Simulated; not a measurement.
# Cl_O in SiO2 (P3_221), charge 0, part 3 of 3

Aim: the structure, spin and electronic states of Cl_O in SiO2 (P3_221) with charge 0. The model is a cell of 72 host atoms with 1 O taken out and 1 Cl put in.

Plane-wave PAW DFT, PBEsol and r2SCAN; relaxation and single points of a defect supercell.

So far. Step 3 (Levels and charges at this geometry): Under PBEsol at the first k-point of a 2×2×2 shifted mesh, the highest filled state is spin up, spread over 3 of 72 atoms, and the lowest empty one, 1.46 eV above it, is spin down, spread over 4 of 72 atoms.

**4. Single point, r2SCAN**

Level of this step: plane-wave PAW DFT, r2SCAN; single point of a neutral defect supercell on the structure relaxed with PBEsol; PAW set soft_1.

r2SCAN on the same structure is run to see how far the result rests on the functional, though not on the errors that semilocal functionals share; the sampling changes too, to one point at (¼, ¼, ¼), so differences hold both changes. This run also reports how far each state near the gap is spread, and the spin density at the nuclei.

The sampling is now one point at (¼, ¼, ¼).

q0_M1.r2scan/input.yaml

```yaml
crystal:
  checkpoint: "../q0_M1.relax.run"
  host: checkpoint
basis:
  ecutwfc: 500
  xc_grid: 2
hamiltonian:
  xc: r2scan
  pseudopotentials: { kind: paw, paw: { folder: soft_1 } }
kpoints:
  mp_grid: { grid: [1, 1, 1], shift: [0.25, 0.25, 0.25] }
magnetization:
  spin_polarized: true
  initial_magnetization: 1
  spin_locking: { lock_magnetization: hard }
scf:
  occupations: { method: fermi_dirac, width: 0.01 }
  max_iter: 80
output:
  forces: true
  eigenvalues: true
  charged_corrections:
    epsilon: [2.49, 2.49, 2.52]
    static_epsilon: [4.63, 4.63, 4.85]
    defect_position: [0.293754, 0.427321, 0.440657]
  eigenstates: { localisation: true }
  populations: true
  efg: {}
  band_densities: [{ bands: [v1, v1] }, { bands: [c1, c1] }]
  write_density: true
  write_potential: true
  volumetric_format: npy
checkpoint:
  write: "../q0_M1.r2scan.run"
  compress: false
  write_wavefunctions: false
  write_every: 100000
```

Launch:

```console
$ dft run input.yaml --threads 4 --pin off --max-ram 7536MiB --backend cpu --events-out ev --progress --plain --runs-dir out
```

Numbers of over 12 decimals in the logs are rounded to 6 here.

Log:

```text
[...]
Warning: This run holds its total moment fixed (magnetization.spin_locking.lock_magnetization: hard) and mixes its density by anderson or broyden (scf.mixing.algorithm, typed or taken by auto). [...]
[...]
Crystal: 72 atoms, lattice volume = 923.038 Å³
Basis set: ecut = 500 eV, 23415 PW (Γ), exchange–correlation on 150×150×160 points (8 copies of the dense FFT grid, shifted against one another)
Bands: 265, of which v1, the nominal top of the filled ones, is band 193 counted from 1 (192 counted from 0)
Symmetry: 1 space group operations
[...]
k-points: 1
[...]
Starting moments: Σ|m| = 1 μB on 72 of 72 sites
[...]
--- Löwdin populations: 72 sites ---
  site symbol       q [e]    m [muB]
     0     Si      2.1996     0.0005
     1     Si      2.2028     0.0002
  [... 1 atom left out ...]
     3      O      6.7729     0.0012
     4     Cl      7.1131     0.0895
  [... 1 atom left out ...]
     6      O      6.7786     0.0291
  [... 3 atoms left out ...]
    10     Si      2.7031     0.6806
  [... 3 atoms left out ...]
    14      O      6.7677     0.0939
  [... 1 atom left out ...]
    16      O      6.7909     0.0154
  [... 3 atoms left out ...]
    20     Si      2.3475    -0.0034
  [... 3 atoms left out ...]
    24      O      6.7774    -0.0005
  [... 1 atom left out ...]
    26      O      6.7871     0.0007
  [... 8 atoms left out ...]
    35      O      6.7901     0.0015
  [... 36 atoms left out ...]
  spilling = 0.013646 (of n_electrons = 385.000000)
--- Band densities, each state counted as filled ---
  window                                       electrons  max residual (eV)  cut levels
  bands: [v1, v1]                    1.000000 + 1.000000             1.2e-4           0
  bands: [c1, c1]                    1.000000 + 1.000000             5.6e-5           0
[key lines of the parts left out:]
SCF converged after 14 iterations
Magnetization: 1.0000 μB (193.0000 up, 192.0000 down)
Free energy (F): -43233.612567 eV
Fermi energy:    6.944725 (↑ 7.558594, ↓ 5.133889) eV
```

Elapsed: 1.8 min, on 4 threads of Arm Neoverse V1, shared host; peak memory 3.5 GiB; 6.9 min of CPU time.

Under r2SCAN at one point at (¼, ¼, ¼) the largest force component on this structure is 0.39 eV/Å, so it isn't at rest in these settings.

Under r2SCAN at one point at (¼, ¼, ¼), the highest filled state is spin up, spread over 3 of 72 atoms, and the lowest empty one, 2.46 eV above it, is spin down, spread over 4 of 72 atoms.

The largest moments in the atoms' spheres: Si11 0.11, Cl5 0.08, O15 0.08, O7 0.03, O17 0.02, O53 0.00 μB.

Isotropic hyperfine couplings from the contact spin densities (Fermi contact term with core polarisation, no dipolar part), the largest:

```
atom  isotope  distance from the centre (Å)  contact spin density (e/Å³)  A (MHz)
Si11     29Si                          1.79                         10.3  -1359.5
 Cl5     35Cl                          1.12                         1.62    105.5
  O7      17O                          2.71                         1.05    -94.6
 O15      17O                          3.07                        0.691    -62.1
 O17      17O                          2.64                        0.467    -42.0
```

Spin density in the bc plane at fractional x = 0.294, through the centre, with atoms of Si and O within 0.45 Å of it.

Ten even steps from '0' (-0.01 e/Å³) to '9' (0.18 e/Å³), each cell a mean:
```
0000000000000000000000000000
0000000000000000000000000000
0000000000000000000000000000
0000000000000000000000000000
0000000000000000000000000000
0000000000000000000000000000
0000000000000000000000000000
0000000000000000000000000000
0000000000000000000000000000
0000000002211000000000000000
0000000026631000000000000000
0000000039941000000000000000
0000000148620000000000000000
0000000023100000000000000000
0000000000000100000000000000
0000000000000000000000000000
0000000000000000000000000000
0000000000000000000000000000
0000000000000000000000000000
0000000000000000000000000000
0000000000000000000000000000
0000000000000000000000000000
0000000000000000000000000000
0000000000000000000000000000
```
Columns run along b (9.9 Å), rows up along c (10.9 Å). Atoms in or near the plane, at fractional coordinates: Si at (0.27, 0.00), Si at (0.25, 0.52), O at (0.44, 0.94), Si at (0.78, 0.99), O at (0.93, 0.44), O at (0.60, 0.19), Si at (0.77, 0.50), O at (0.94, 0.94).

From the caveats of place-levels on the PBEsol run of this state at a 2×2×2 shifted mesh, each cut to its opening words:

- charge 0 (1 μB): its displacements don't fall off away from the defect: farther atoms stand 0.094 Å off the host's places
- charge 0 (1 μB): flagged: stability check not made

**5. Summary of results**

```
charge                                                                     : 0
total moment                                                               : 1.00 μB, locked in the input
energy gained in the first finished relaxation of this state as set up     : 12.40 eV, from the randomly displaced start
largest displacement from the ideal sites (PBEsol)                         : 1.12 Å
neighbours of Cl5 (PBEsol)                                                 : Si 2.05, Si 2.60, O 2.75, O 2.79, O 2.88, O 2.96, O 3.00 Å
move of Cl5 off its site                                                   : 1.12 Å
highest filled state at the first k-point (PBEsol, 2×2×2 shifted mesh)     : spin up, spread over 3 of 72 atoms
lowest empty state at the first k-point (PBEsol, 2×2×2 shifted mesh)       : 1.46 eV above it, spin down, spread over 4 of 72 atoms
largest contact hyperfine coupling (PBEsol, 2×2×2 shifted mesh)            : -1276 MHz (29Si, Si11)
highest filled state at the first k-point (r2SCAN, one point at (¼, ¼, ¼)) : spin up, spread over 3 of 72 atoms
lowest empty state at the first k-point (r2SCAN, one point at (¼, ¼, ¼))   : 2.46 eV above it, spin down, spread over 4 of 72 atoms
```

In words: At charge 0 the cell relaxes by 12.40 eV from its start (a figure that depends in part on that start) in its first finished relaxation; after the last one (PBEsol) atoms stand up to 1.12 Å from the ideal sites; at the first k-point (PBEsol, 2×2×2 shifted mesh) the highest filled state is spread over 3 of 72 atoms and the lowest empty one lies 1.46 eV above it. place-levels (PBEsol) holds charge 0 at 1 μB, and puts (+1/0) at 4.62 eV above the valence top, with a gap of 5.72 eV. The energy fell by 12.405 eV from the randomly displaced start; against the sites as typed, Cl5 ends farthest off, by 1.12 Å, once the mean shift is taken out. Cl5 ends 1.12 Å from where it was put, so the defect's name tells the start alone. What this leaves open (PBEsol results): PBEsol makes the gap too small and tends to spread out bound carriers.

[Logs are printed without paths, hosts, clocks, repeated set-up lines and the standing remarks that a program may print on its own settings, such as how far it seeks lower states.]

[Hosts, paths, dates, database ids (printed as entryN), source tags and the programs' standing remarks are cut or masked in the printed files.]

[A defect's name tells the site on which it was built; relaxed atoms can leave that site.]

[For some hosts the program warned that the k-mesh of the response run may be too coarse for force constants and the static dielectric constant; such warnings are not shown here.]
